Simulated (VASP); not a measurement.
# Pressure shift of the band gap of cubic SrTiO₃: a quadratic law in P against a line in ln V

A gap computed at a few volumes often has to be carried to a pressure at which nothing was computed. For cubic SrTiO₃, six volumes are used here to find the pressure coefficient of the gap, its sublinearity and the volume deformation potential. A seventh, more compressed cell is withheld to test the two laws. The first attempt at the deformation potential contains an error, which is traced and corrected further on.

## Two forms of one law

Symmetry fixes every atomic position in the cubic perovskite cell, so all bond lengths scale with the lattice constant. To first order the gap is then linear in the logarithm of the volume:

E_g = E₀ + a_V ln(V/V₀)

To bring in the pressure, let the bulk modulus grow linearly, B = B₀ + B′P. Integrating d ln V = −dP/B gives Murnaghan's equation:

ln(V/V₀) = −(1/B′) ln(1 + B′P/B₀) = −P/B₀ + B′P²/2B₀² − …

Cutting the series after the second term gives

E_g = E₀ + αP + βP², with α = −a_V/B₀

If a_V is constant, β/α = −B′/2B₀. The shift is sublinear simply because the crystal stiffens.

The row nearest zero pressure serves as pivot. With p = P − P₀, the quadratic law becomes a straight line:

Y = 10³(E_g − E₀)/p = α + βp

Here E_g is in eV, p in GPa and Y in meV/GPa.

| quantity | symbol | value | unit | origin |
| --- | --- | --- | --- | --- |
| gap of the pivot row, nearest zero pressure | E_0 | 1.8640 | eV | computed [1] |
| pressure there | P_0 | −0.045 | GPa | computed [1] |
| volume an atom there | V_0 | 12.2428 | Å³ | computed [1] |
| pressure of the withheld cell | P^* | 12.026 | GPa | computed [1] |
| its volume an atom | V^* | 11.5083 | Å³ | from the cell |
| gap of the most compressed fitted row | E_1 | 1.9446 | eV | computed [1] |
| its volume an atom | V_1 | 11.7531 | Å³ | computed [1] |
| its pressure | P_1 | 7.577 | GPa | computed [1] |

[1] Computed: VASP 6.6.1, plane waves and PAW, Kohn-Sham DFT, PBE.

The gaps and pressures come from density-functional calculations with the PBE functional. Starting structures of one or more of the runs came from the Crystallography Open Database. Negative pressures belong to stretched cells.

## The fit in pressure

Fitted rows beside the pivot; u = p less its mean, w = Y less its mean; the sums of the last two columns are S_xx and S_xy (computed: VASP 6.6.1, plane waves and PAW, Kohn-Sham DFT, PBE):

| V (Å³ an atom) | E_g (eV) | p (GPa) | Y (meV/GPa) | u | w | u² | u·w |
| --- | --- | --- | --- | --- | --- | --- | --- |
| 11.7531 | 1.9446 | 7.622 | 10.57 | 8.9150 | −1.796 | 79.48 | −16.011 |
| 11.9980 | 1.9040 | 3.653 | 10.95 | 4.9460 | −1.416 | 24.46 | −7.004 |
| 12.4877 | 1.8232 | −3.093 | 13.19 | −1.8000 | 0.824 | 3.24 | −1.483 |
| 12.7325 | 1.7840 | −6.026 | 13.28 | −4.7330 | 0.914 | 22.40 | −4.326 |
| 12.9774 | 1.7447 | −8.621 | 13.84 | −7.3280 | 1.474 | 53.70 | −10.801 |
| sum |  | −6.465 | 61.83 |  |  | 183.28 | −39.625 |
| mean |  | −1.2930 | 12.366 |  |  |  |  |

The slope and intercept follow from the sums and means:

β = S_xy/S_xx = −39.625/183.28 = −0.216 meV/GPa²

α = 12.366 − (−0.216) × (−1.2930) = 12.087 meV/GPa

Residuals of the line, Y less (intercept + slope × p) (arithmetic):

| p | Y | line | residual |
| --- | --- | --- | --- |
| 7.622 | 10.57 | 10.441 | 0.129 |
| 3.653 | 10.95 | 11.298 | −0.348 |
| −3.093 | 13.19 | 12.755 | 0.435 |
| −6.026 | 13.28 | 13.389 | −0.109 |
| −8.621 | 13.84 | 13.949 | −0.109 |

The root of the sum of squared residuals over n − 2 = 3 is s = 0.34 meV/GPa. The two largest residuals belong to the rows next to the pivot and have opposite signs. A pivot pressure about 0.1 GPa too low would produce this pattern. The pressures point the same way: from the most compressed fitted row outwards, p falls in steps of about 4.0, 3.7, 3.1, 2.9 and 2.6 GPa, with an uneven drop at the pivot. The total energies of the same calculations bear this out: against the pressure taken from their slope, the computed pressure of the pivot lies lower than those of its neighbours, by roughly 0.1 GPa.

For the withheld cell,

p\* = 12.026 − (−0.045) = 12.07 GPa

E\*(quadratic) = 1.8640 + 12.07 × (12.087 − 0.216 × 12.07)/10³ = 1.9784 eV

Dropping the β term, without a new fit, gives

E\*(linear) = 1.8640 + 12.07 × 12.087/10³ = 2.0099 eV

The standard error of Y at this point is

σ = s√[1 + 1/n + (p\* − p̄)²/S_xx] = 0.34 × √(1 + 1/5 + 13.36²/183.28) = 0.50 meV/GPa

Over 12.07 GPa this amounts to about 6 meV in the gap. The calculations are deterministic, so this is a yardstick for misfit and numerical noise, not a probability.

## The line in volume, first attempt

The gap responds to bond lengths, and these follow the lattice constant, whose logarithm changes by a third of the change in ln V. Between the pivot and the most compressed fitted row, the deformation potential is therefore

a_V = 3 × (1.9446 − 1.8640)/ln(11.7531/12.2428) = −5.923 eV

and the withheld gap becomes

E\*(volume) = 1.8640 + (−5.923) × ln(11.5083/12.2428) = 2.2305 eV

## The check that fails

The relation α = −a_V/B₀ ties the two laws together. The rows on either side of the pivot give the bulk modulus:

B₀ = (3.608 − (−3.138))/ln(12.4877/11.9980) = 169 GPa

With a_V = −5.923 eV, −a_V/B₀ is about 35 meV/GPa, nearly three times the fitted α.

The factor of three is the fault. It turns the coefficient of ln V into that of ln a, where a is the lattice constant, yet the result was then multiplied by a change in ln V. Since ln V changes three times as fast as ln a, the shift was counted three times. The coefficient that belongs with ln V is

a_V = (1.9446 − 1.8640)/ln(11.7531/12.2428) = −1.97 eV

Now −a_V/B₀ is about 12 meV/GPa, in accord with α. The corrected prediction is

E\*(volume) = 1.8640 + (−1.97) × ln(11.5083/12.2428) = 1.9859 eV

## How much of the sublinearity is stiffening?

The fit gives

β/α = −0.216/12.087 = −0.018 GPa⁻¹

Stiffening alone, with a typical B′ = 4.5, gives

−B′/2B₀ = −4.5/(2 × 169) = −0.013 GPa⁻¹

| quantity | this estimate | held against | unit | estimate less reference |
| --- | --- | --- | --- | --- |
| gap of the withheld cell, quadratic in P | 1.9784 | 1.9843 (a) | eV | −0.0059 |
| the same, linear in P | 2.0099 | 1.9843 (a) | eV | +0.026 |
| the same, linear in ln V | 1.9859 | 1.9843 (a) | eV | +0.0016 |

(a) Full calculation of the withheld volume, by VASP 6.6.1, plane waves and PAW, Kohn-Sham DFT, PBE.

## What the test shows

The line in ln V predicts the withheld gap better, missing by 1.6 meV against 5.9 meV for the quadratic. Part of this lead comes from the choice of rows: its slope was taken from the compressed side alone, next to the withheld cell. A line through the pivot fitted to all five other rows would miss by about 5 meV, on the high side, hardly better than the quadratic. The volume law also needs the volume of the cell; where only the pressure is known, an equation of state must supply it. The reference is a full calculation at the same PBE level, so the test concerns the laws and not the accuracy of PBE.

The quadratic's miss is about as large as its yardstick, and two causes have the right sign. Raising P₀ by 0.1 GPa and repeating the fit lifts the prediction by about 3 meV. The next term of Murnaghan's series adds −a_V B′²P³/3B₀³ to the gap, about 5 meV at the withheld pressure, of which the fit absorbs a part. Within the fitted range this term is too small to show as an arc in the residuals.

The line in ln V errs slightly high, and the gaps themselves suggest why. The volumes, including the withheld one, are evenly spaced, and the gap rises by about 0.04 eV at each step of compression, with no clear trend. The gap is thus nearly linear in V itself. Since a_V = V dE_g/dV, its size then falls in proportion to the volume. This also adds −1/2B₀, about −0.003 GPa⁻¹, to β/α. The remaining excess over stiffening is no larger than the effect of the doubtful pivot pressure.

## Limits for the real crystal

PBE makes the gap too small, though its shifts are usually more trustworthy. The gap is indirect and was read on a 7×7×7 mesh. An odd mesh centred on the zone centre misses the zone corner, where the valence band of cubic SrTiO₃ has its top, so the gap read is somewhat too wide even for PBE. The band edges stay at the same two mesh points in all rows, so most of this error cancels in the shift.

The more serious limit is structural. SrTiO₃ has a soft mode in which the oxygen octahedra rotate, and pressure favours that rotation. The calculation holds the cell cubic, whereas a real crystal at the highest pressure here may have left the cubic phase. Its Ti–O–Ti angles would then change as well as its bond lengths, and neither law includes that.

Within the cubic phase, the physics is simple. The valence edge is mainly oxygen 2p and the conduction edge titanium 3d. In the full calculations the electrostatic energy of an electron rises more at titanium than at oxygen under compression. This drives the two levels apart, which plausibly outweighs the broadening of the bands and opens the gap. The comparison of β/α with −B′/2B₀ shows that the bending of the gap against pressure is mostly mechanical: each further GPa removes less volume, while the gap's response to a given change of volume stays almost the same.

Measured cost of this study's runs, whether or not they are used above (VASP, PBE, SrTiO3, 5 atoms, k-mesh 7×7×7, cutoff 520 eV), all on 4 MPI ranks of Intel Xeon 6975P-C (Granite Rapids), shared host:

| run | runs | wall time |
| --- | --- | --- |
| cell relaxation | 2 | 5.8 to 12 s each |
| SCF | 7 | 5.2 to 6.8 s each |
